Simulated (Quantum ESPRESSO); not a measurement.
# Monolayer Al2O3: surface electronic structure, part 6 of 8

Wanted: the bands by layer, the work function or ionisation potential, and valence spectra of monolayer Al2O3.

Quantum ESPRESSO 7.5; DFT, PBEsol, plane waves, ultrasoft GBRV pseudopotentials, scalar-relativistic (the session's first sound run).

So far. Step 2 (The crystal that the slab is cut from): At this level the gap is 4.77 eV on the k-mesh of the self-consistent run, which can miss the band edges. Step 7 (With LDA: self-consistent run): The value for the gap on the k-mesh stays at 4.83 eV, as in step 4 (changed since: LDA ultrasoft GBRV and potentials gbrv-LDA-1.5).

### Step 9. With LDA

Level of this step: DFT, LDA, plane waves, ultrasoft GBRV pseudopotentials, scalar-relativistic (Quantum ESPRESSO).

The run is repeated with LDA on the same cell, to see how much the levels hang on the functional.

bands.in reads:

```
&control
  calculation = 'bands'
  prefix = 'pes'
  outdir = './tmp'
  pseudo_dir = './pp'
  verbosity = 'high'
/
&system
  ibrav = 0
  nat = 5
  ntyp = 2
  ecutwfc = 40.0
  ecutrho = 200.0
  occupations = 'smearing'
  nbnd = 20
  smearing = 'fd'
  degauss = 0.00147
/
&electrons
  conv_thr = 5e-09
  mixing_beta = 0.3
  electron_maxstep = 120
  mixing_mode = 'local-TF'
  diago_full_acc = .true.
/
ATOMIC_SPECIES
O 15.9990 o_lda_v1.2.uspp.F.UPF
Al 26.9815 al_lda_v1.uspp.F.UPF
CELL_PARAMETERS angstrom
 2.884324830 0.000000000 0.000000000
 -1.442162410 2.497897410 0.000000000
 0.000000000 0.000000000 19.151435160
ATOMIC_POSITIONS crystal
O 0.333333330 0.666666670 0.607345220
Al 0.000000000 0.000000000 0.572262300
O 0.666666670 0.333333330 0.500000000
Al 0.000000000 0.000000000 0.427737700
O 0.333333330 0.666666670 0.392654780
K_POINTS crystal
48
 0.33333333 0.33333333 0.00000000 1
 0.31666667 0.31666667 0.00000000 1
 0.30000000 0.30000000 0.00000000 1
 0.28333333 0.28333333 0.00000000 1
 0.26666667 0.26666667 0.00000000 1
 0.25000000 0.25000000 0.00000000 1
 ! [... 40 more points ...]
 0.36666667 0.26666667 0.00000000 1
 0.35000000 0.30000000 0.00000000 1
```

Started as:

```console
OMP_NUM_THREADS=1 mpirun -n 8 pw.x -nk 8 -in bands.in > bands.out
```

Log:

```text
[banner, memory and clock lines left out]
Program PWSCF v.7.5 starts

          URL

     Atomic positions and unit cell read from directory:
     ./tmp/pes.save/

     Message from routine setup:
     using ibrav=0 with symmetry is DISCOURAGED, use correct ibrav instead

     G-vector sticks info

     bravais-lattice index     =            0
     lattice parameter (alat)  =       5.4506  a.u.
     unit-cell volume          =     931.1437 (a.u.)^3
     number of atoms/cell      =            5
     number of atomic types    =            2
     number of electrons       =        24.00
     number of Kohn-Sham states=           20
     kinetic-energy cutoff     =      40.0000  Ry
     charge density cutoff     =     200.0000  Ry
     Exchange-correlation= SLA  PZ   NOGX NOGC
                           (   1   1   0   0   0   0   0)

     celldm(1)=   5.450584  celldm(2)=   0.000000  celldm(3)=   0.000000
     celldm(4)=   0.000000  celldm(5)=   0.000000  celldm(6)=   0.000000

     crystal axes: (cart. coord. in units of alat)
               a(1) = (   1.000000   0.000000   0.000000 )
               a(2) = (  -0.500000   0.866025   0.000000 )
               a(3) = (   0.000000   0.000000   6.639833 )

     reciprocal axes: (cart. coord. in units 2 pi/alat)
               b(1) = (  1.000000  0.577351 -0.000000 )
               b(2) = (  0.000000  1.154701  0.000000 )
               b(3) = (  0.000000 -0.000000  0.150606 )

     PseudoPot. # 1 for O  read from file:
     ./pp/o_lda_v1.2.uspp.F.UPF
     Pseudo is Ultrasoft + core correction, Zval =  6.0
     Generated by new atomic code, or converted to UPF format
     Using radial grid of  737 points,  5 beta functions with:
                l(1) =   0
                l(2) =   0
                l(3) =   1
                l(4) =   1
                l(5) =   2
     Q(r) pseudized with  8 coefficients,  rinner =    0.900   0.900   0.900
                                                       0.900   0.900

     PseudoPot. # 2 for Al read from file:
     ./pp/al_lda_v1.uspp.F.UPF
     Pseudo is Ultrasoft + core correction, Zval =  3.0
     Generated by new atomic code, or converted to UPF format
     Using radial grid of  893 points,  3 beta functions with:
                l(1) =   0
                l(2) =   1
                l(3) =   2
     Q(r) pseudized with  8 coefficients,  rinner =    0.900   0.900   0.900
                                                       0.900   0.900

     atomic species   valence    mass     pseudopotential
     O                 6.00    15.99900     O ( 1.00)
     Al                3.00    26.98150     Al( 1.00)

     12 Sym. Ops. (no inversion) found

                                    s                        frac. trans.

      isym =  1     identity

 cryst.   s( 1) = (     1          0          0      )
                  (     0          1          0      )
                  (     0          0          1      )

 cart.    s( 1) = (  1.0000000 -0.0000000  0.0000000 )
                  (  0.0000000  1.0000000  0.0000000 )
                  (  0.0000000  0.0000000  1.0000000 )

      isym =  2     180 deg rotation - cart. axis [0,1,0]

 cryst.   s( 2) = (    -1          0          0      )
                  (     1          1          0      )
                  (     0          0         -1      )

 cart.    s( 2) = ( -1.0000000  0.0000000  0.0000000 )
                  (  0.0000000  1.0000000  0.0000000 )
                  (  0.0000000  0.0000000 -1.0000000 )

      isym =  3     120 deg rotation - cryst. axis [0,0,1]

 cryst.   s( 3) = (     0          1          0      )
                  (    -1         -1          0      )
                  (     0          0          1      )

 cart.    s( 3) = ( -0.5000000 -0.8660258  0.0000000 )
                  (  0.8660250 -0.5000000  0.0000000 )
                  (  0.0000000  0.0000000  1.0000000 )

      isym =  4     120 deg rotation - cryst. axis [0,0,-1]

 cryst.   s( 4) = (    -1         -1          0      )
                  (     1          0          0      )
                  (     0          0          1      )

 cart.    s( 4) = ( -0.5000000  0.8660258  0.0000000 )
                  ( -0.8660250 -0.5000000  0.0000000 )
                  (  0.0000000  0.0000000  1.0000000 )

      isym =  5     180 deg rotation - cryst. axis [1,-1,0]

 cryst.   s( 5) = (     0         -1          0      )
[...]
cart.    s( 5) = (  0.5000000 -0.8660258  0.0000000 )
[...]
isym =  6     180 deg rotation - cryst. axis [2,1,0]

 cryst.   s( 6) = (     1          1          0      )
[...]
cart.    s( 6) = (  0.5000000  0.8660258  0.0000000 )
[...]
isym =  7     inv. 180 deg rotation - cart. axis [0,0,1]

 cryst.   s( 7) = (     1          0          0      )
[...]
cart.    s( 7) = (  1.0000000 -0.0000000  0.0000000 )
[...]
isym =  8     inv. 180 deg rotation - cart. axis [1,0,0]

 cryst.   s( 8) = (    -1          0          0      )
[...]
cart.    s( 8) = ( -1.0000000  0.0000000  0.0000000 )
[...]
isym =  9     inv.  60 deg rotation - cryst. axis [0,0,1]

 cryst.   s( 9) = (    -1         -1          0      )
[...]
cart.    s( 9) = ( -0.5000000  0.8660258  0.0000000 )
[...]
isym = 10     inv.  60 deg rotation - cryst. axis [0,0,-1]

 cryst.   s(10) = (     0          1          0      )
[...]
cart.    s(10) = ( -0.5000000 -0.8660258  0.0000000 )
[...]
isym = 11     inv. 180 deg rotation - cryst. axis [0,1,0]

 cryst.   s(11) = (     1          1          0      )
                  (     0         -1          0      )
                  (     0          0          1      )

 cart.    s(11) = (  0.5000000  0.8660258  0.0000000 )
                  (  0.8660250 -0.5000000  0.0000000 )
                  (  0.0000000  0.0000000  1.0000000 )

      isym = 12     inv. 180 deg rotation - cryst. axis [1,1,0]

 cryst.   s(12) = (     0         -1          0      )
                  (    -1          0          0      )
                  (     0          0          1      )

 cart.    s(12) = (  0.5000000 -0.8660258  0.0000000 )
                  ( -0.8660250 -0.5000000  0.0000000 )
                  (  0.0000000  0.0000000  1.0000000 )

   Cartesian axes

     site n.     atom                  positions (alat units)
         1        O      tau(   1) = (  -0.0000000   0.5773500   4.0326708  )
         2        Al     tau(   2) = (   0.0000000   0.0000000   3.7997261  )
[...]
k(    3) = (   0.3000000   0.5196155   0.0000000), wk =   0.0416667
        k(    4) = (   0.2833333   0.4907480   0.0000000), wk =   0.0416667
        k(    5) = (   0.2666667   0.4618804   0.0000000), wk =   0.0416667
        k(    6) = (   0.2500000   0.4330129   0.0000000), wk =   0.0416667
        k(    7) = (   0.2333333   0.4041454   0.0000000), wk =   0.0416667
        k(    8) = (   0.2166667   0.3752779   0.0000000), wk =   0.0416667
        k(    9) = (   0.2000000   0.3464103   0.0000000), wk =   0.0416667
        k(   10) = (   0.1833333   0.3175428   0.0000000), wk =   0.0416667
        k(   11) = (   0.1666667   0.2886753   0.0000000), wk =   0.0416667
        k(   12) = (   0.1500000   0.2598077   0.0000000), wk =   0.0416667
        k(   13) = (   0.1333333   0.2309402   0.0000000), wk =   0.0416667
        k(   14) = (   0.1166667   0.2020727   0.0000000), wk =   0.0416667
        k(   15) = (   0.1000000   0.1732052   0.0000000), wk =   0.0416667
        k(   16) = (   0.0833333   0.1443376   0.0000000), wk =   0.0416667
[...]
cryst. coord.
[...]
k(   41) = (   0.4666667   0.0666667   0.0000000), wk =   0.0416667
        k(   42) = (   0.4500000   0.1000000   0.0000000), wk =   0.0416667
        k(   43) = (   0.4333333   0.1333333   0.0000000), wk =   0.0416667
        k(   44) = (   0.4166667   0.1666667   0.0000000), wk =   0.0416667
        k(   45) = (   0.4000000   0.2000000   0.0000000), wk =   0.0416667
        k(   46) = (   0.3833333   0.2333333   0.0000000), wk =   0.0416667
        k(   47) = (   0.3666667   0.2666667   0.0000000), wk =   0.0416667
        k(   48) = (   0.3500000   0.3000000   0.0000000), wk =   0.0416667

     Dense  grid:    44623 G-vectors     FFT dimensions: (  25,  25, 180)

     Smooth grid:    31549 G-vectors     FFT dimensions: (  24,  24, 150)

     Dynamical RAM for                 wfc:       1.21 MB

     Dynamical RAM for     wfc (w. buffer):       1.21 MB

     Dynamical RAM for           str. fact:       1.36 MB

     Dynamical RAM for           local pot:       0.00 MB

     Dynamical RAM for          nlocal pot:       3.46 MB

     Dynamical RAM for                qrad:       1.62 MB

     Dynamical RAM for          rho,v,vnew:       4.62 MB

     Dynamical RAM for           G-vectors:       2.79 MB

     Dynamical RAM for          h,s,v(r/c):       0.07 MB

     Dynamical RAM for          <psi|beta>:       0.02 MB

     Dynamical RAM for                 psi:       2.43 MB

     Dynamical RAM for                hpsi:       2.43 MB

     Dynamical RAM for                spsi:       2.43 MB

     Dynamical RAM for      wfcinit/wfcrot:       2.44 MB

     Dynamical RAM for           addusdens:       9.87 MB

     The potential is recalculated from file :
     ./tmp/pes.save/charge-density

     negative rho (up, down):  3.083E-04 0.000E+00
     Starting wfcs are   20 randomized atomic wfcs

     Band Structure Calculation
     Davidson diagonalization with overlap

     Computing kpt #:     1  of     6 on this pool

     Computing kpt #:     2  of     6 on this pool

     Computing kpt #:     3  of     6 on this pool

     Computing kpt #:     4  of     6 on this pool

     Computing kpt #:     5  of     6 on this pool

     Computing kpt #:     6  of     6 on this pool

     ethr =  2.08E-11,  avg # of iterations = 45.9

     End of band structure calculation

          k = 0.3333 0.5774 0.0000 (  3966 PWs)   bands (ev):

   -19.9533 -19.8647 -19.8244  -9.3794  -8.9133  -7.9580  -7.8020  -7.5676
    -6.6115  -5.0239  -4.8146  -3.7339   5.6205   5.6342   6.9717   8.6643
     8.6717   8.8626   9.0441   9.2945

          k = 0.3167 0.5485 0.0000 (  3962 PWs)   bands (ev):

   -20.0028 -19.8302 -19.8261  -9.3802  -8.9394  -7.9620  -7.7516  -7.5546
    -6.5660  -5.0876  -4.7578  -3.7413   5.5995   5.6278   6.9515   8.5184
     8.6223   8.8680   9.1571   9.3025

          k = 0.3000 0.5196 0.0000 (  3970 PWs)   bands (ev):

   -20.0973 -19.8488 -19.7663  -9.3698  -8.9952  -7.9988  -7.6219  -7.4784
    -6.4520  -5.2160  -4.6490  -3.7636   5.5053   5.6546   6.9093   8.2603
     8.4656   8.8060   9.3149   9.3767

          k = 0.2833 0.4907 0.0000 (  3978 PWs)   bands (ev):

   -20.2135 -19.8817 -19.7106  -9.3324  -9.0487  -8.0566  -7.4459  -7.3363
    -6.2982  -5.3655  -4.5296  -3.8009   5.3677   5.7045   6.8649   7.9627
     8.2063   8.7339   9.2858   9.5948

          k = 0.2667 0.4619 0.0000 (  3986 PWs)   bands (ev):

   -20.3474 -19.9295 -19.6638  -9.2581  -9.0798  -8.1020  -7.2478  -7.1551
    -6.1225  -5.5221  -4.4091  -3.8527   5.2009   5.7762   6.8283   7.6440
     7.8843   8.6678   9.2048   9.7841

          k = 0.2500 0.4330 0.0000 (  3983 PWs)   bands (ev):

   -20.4961 -19.9919 -19.6282  -9.1425  -9.0794  -8.1149  -7.0448  -6.9543
    -5.9356  -5.6745  -4.2916  -3.9178   5.0148   5.8627   6.7986   7.3215
     7.5390   8.6147   9.0846   9.2520

          k = 0.2333 0.4041 0.0000 (  3973 PWs)   bands (ev):

   -20.6561 -20.0680 -19.6049  -9.0456  -8.9852  -8.0851  -6.8538  -6.7457
    -5.8073  -5.7444  -4.1798  -3.9947   4.8139   5.9459   6.7486   7.0184
     7.2231   8.5737   8.6915   8.9806

          k = 0.2167 0.3753 0.0000 (  3987 PWs)   bands (ev):

   -20.8240 -20.1560 -19.5944  -8.9817  -8.7884  -8.0074  -6.6978  -6.5378
    -5.8958  -5.5540  -4.0812  -4.0760   4.5984   5.9805   6.5815   6.7808
     7.0466   8.1915   8.5082   8.8390

          k = 0.2000 0.3464 0.0000 (  3991 PWs)   bands (ev):

[...]
7.0100   7.7411   8.2655   8.6800

          k = 0.1833 0.3175 0.0000 (  3985 PWs)   bands (ev):

[...]
6.9489   7.3967   7.9445   8.5420

          k = 0.1667 0.2887 0.0000 (  3975 PWs)   bands (ev):

[...]
6.7286   7.2436   7.7047   8.3868

          k = 0.1500 0.2598 0.0000 (  3979 PWs)   bands (ev):

[...]
6.6413   7.1263   7.6237   8.3324

          k = 0.1333 0.2309 0.0000 (  3987 PWs)   bands (ev):

[...]
6.4397   6.9386   7.6561   8.3950

          k = 0.1167 0.2021 0.0000 (  4007 PWs)   bands (ev):

[...]
6.1957   6.7068   7.6440   8.4209

          k = 0.1000 0.1732 0.0000 (  4025 PWs)   bands (ev):

[...]
5.9531   6.4705   7.5290   8.5796

          k = 0.0833 0.1443 0.0000 (  4025 PWs)   bands (ev):

[...]
5.7308   6.2532   7.3746   8.5196

[...]
k = 0.4667 0.3464 0.0000 (  3936 PWs)   bands (ev):

[...]
8.6952   9.0552   9.0708  10.1428

          k = 0.4500 0.3753 0.0000 (  3942 PWs)   bands (ev):

[...]
8.7295   9.0739   9.0759  10.1079

          k = 0.4333 0.4041 0.0000 (  3956 PWs)   bands (ev):

[...]
8.7585   9.0904   9.0940   9.9940

          k = 0.4167 0.4330 0.0000 (  3960 PWs)   bands (ev):

[...]
8.7636   9.1094   9.1218   9.7406

          k = 0.4000 0.4619 0.0000 (  3954 PWs)   bands (ev):

   -20.1992 -19.8852 -19.7373  -9.5388  -9.2527  -7.9007  -7.4139  -7.1315
    -5.9401  -5.3683  -4.5750  -3.8468   5.0485   5.5604   6.4064   7.6659
     8.7361   9.1129   9.1712   9.5223

          k = 0.3833 0.4907 0.0000 (  3966 PWs)   bands (ev):

   -20.1334 -19.8624 -19.7583  -9.4693  -9.1368  -7.8611  -7.5652  -7.3825
    -6.1932  -5.2753  -4.6240  -3.7980   5.2917   5.6101   6.6524   7.9300
     8.6897   9.0967   9.2271   9.3431

          k = 0.3667 0.5196 0.0000 (  3960 PWs)   bands (ev):

   -20.0640 -19.8430 -19.7898  -9.4158  -9.0269  -7.8962  -7.5977  -7.5964
    -6.4100  -5.1762  -4.6899  -3.7626   5.4798   5.6262   6.8365   8.2159
     8.6540   9.0507   9.1986   9.2720

          k = 0.3500 0.5485 0.0000 (  3964 PWs)   bands (ev):

   -19.9958 -19.8319 -19.8294  -9.3865  -8.9440  -7.9449  -7.7479  -7.5745
    -6.5593  -5.0791  -4.7663  -3.7411   5.5961   5.6243   6.9415   8.4957
     8.6514   8.9563   9.0942   9.2930

     XML data file, pseudopotentials, collected wavefunctions

                                        0.00s GPU  (     255 calls)
```

Wall time 6.7 s (8 MPI ranks of Arm Neoverse V2, shared host).

A(k,E), total over k along the path and E. Zero: valence-band maximum.

Ten even steps from '_' (0.00 eV⁻¹) to '@' (4.73 eV⁻¹), each cell a mean:
```
____________....____..------..______::::........____________
______________....______________....________________________
________________....__________....__________________________
____________________::______::..____________________________
______________________::::::________________________________
____________________________________________________________
____________________________________________________________
____________________________________________________________
____________________________________________________________
____________________________________________________________
____________________________________________________________
____________________________________________________________
::::::--==----::::--------------::::--::::........::::::::::
::::::::..::--==++++++******++++==++++++++******++----::::::
----..__..::----==++##@@@@@@%%++==--::::....::::----::::--==
____::====--======**++======++##++----------====----==::____
::::::..--==----++--::..__..::--====--====++======--....::::
....--==--..::----..__________..::::--::..________::==::....
++++--....::----__________________::..::::..________..++**++
----::::::--::....________________..::..__::::::::::::::::--
--::::--==--::::::::::::::::::::::::::==::____________..::--
------::..____________________________..--==--::----====----
```
Columns: k along the path (Å⁻¹) from 0 to 3.44; rows upwards: E (eV) from -5.92 to 7.48.

Peaks of A(k,E) at the labelled points: for each region the eleven nearest the zero at most, each over 6 % of that point's highest, and the highest may be left out; weight and spread sum the levels within three half widths or 0.3 eV, so near peaks share levels. Peaks of the spectral function, the first 40 of 58 rows:

```csv
point,weight on,E (eV),A (1/eV),weight near the peak,rms spread of levels (eV)
K,total,-5.64,2.393,1,0
K,total,-5.18,2.454,1,0
K,total,-4.1,3.907,3,0.16
K,total,-3.88,3.206,3,0.16
K,total,-2.88,2.286,1,0
K,total,-1.26,2.985,2,0.105
K,total,-1.12,2.989,2,0.105
K,total,0,2.208,1,0
K,top,-5.64,0.401,0.152,0
K,top,-5.18,0.677,0.287,0
K,top,-4.04,1.358,0.986,0.135
K,top,-3.86,1.318,0.986,0.135
K,top,-2.88,0.735,0.32,0
K,top,-1.1,1.018,0.602,0.099
K,top,0,0.776,0.353,0
K,middle,-5.64,1.178,0.527,0
K,middle,-5.18,0.565,0.198,0
K,middle,-4.22,1.486,0.71,0.072
K,middle,-2.88,0.738,0.332,0
K,middle,-1.28,0.967,0.464,0.047
K,middle,0,0.46,0.208,0
Γ,total,-5.02,2.147,1,0
Γ,total,-2.06,2.585,1,0
Γ,total,-1.48,5.582,4,0.134
Γ,total,-1.24,5.648,4,0.134
Γ,total,-0.6,4.952,3,0.166
Γ,total,-0.28,2.993,3,0.166
Γ,total,4.84,2.142,1,0
Γ,total,7.34,2.743,2,0.123
Γ,top,-5.02,0.331,0.152,0
Γ,top,-2.06,0.938,0.366,0
Γ,top,-1.46,1.968,1.595,0.132
Γ,top,-1.24,2.416,1.595,0.132
Γ,top,-0.6,0.903,0.628,0.176
Γ,top,-0.26,0.869,0.628,0.176
Γ,top,4.84,0.352,0.162,0
Γ,top,7.32,1.13,0.777,0.122
Γ,middle,-5.02,0.774,0.362,0
Γ,middle,-2.06,0.303,0.091,0
Γ,middle,-1.48,1.259,0.552,0.024
```

Levels are drawn here with a half width of 0.15 eV, so heights of A(k,E) don't compare between steps with other widths.

(Part 6 of 8 ends here.)

[Logs are printed without paths, hosts, clocks, repeated set-up lines and the standing remarks that a program may print on its own settings, such as how far it seeks lower states.]

[Hosts, paths, dates, database ids (printed as entryN), source tags and the programs' standing remarks are cut or masked in the printed files.]

[Maps of the electrostatic potential energy from the unnamed code leave out the sawtooth potential of an applied field or a dipole correction, so their vacuum need not be flat; work functions include it.]
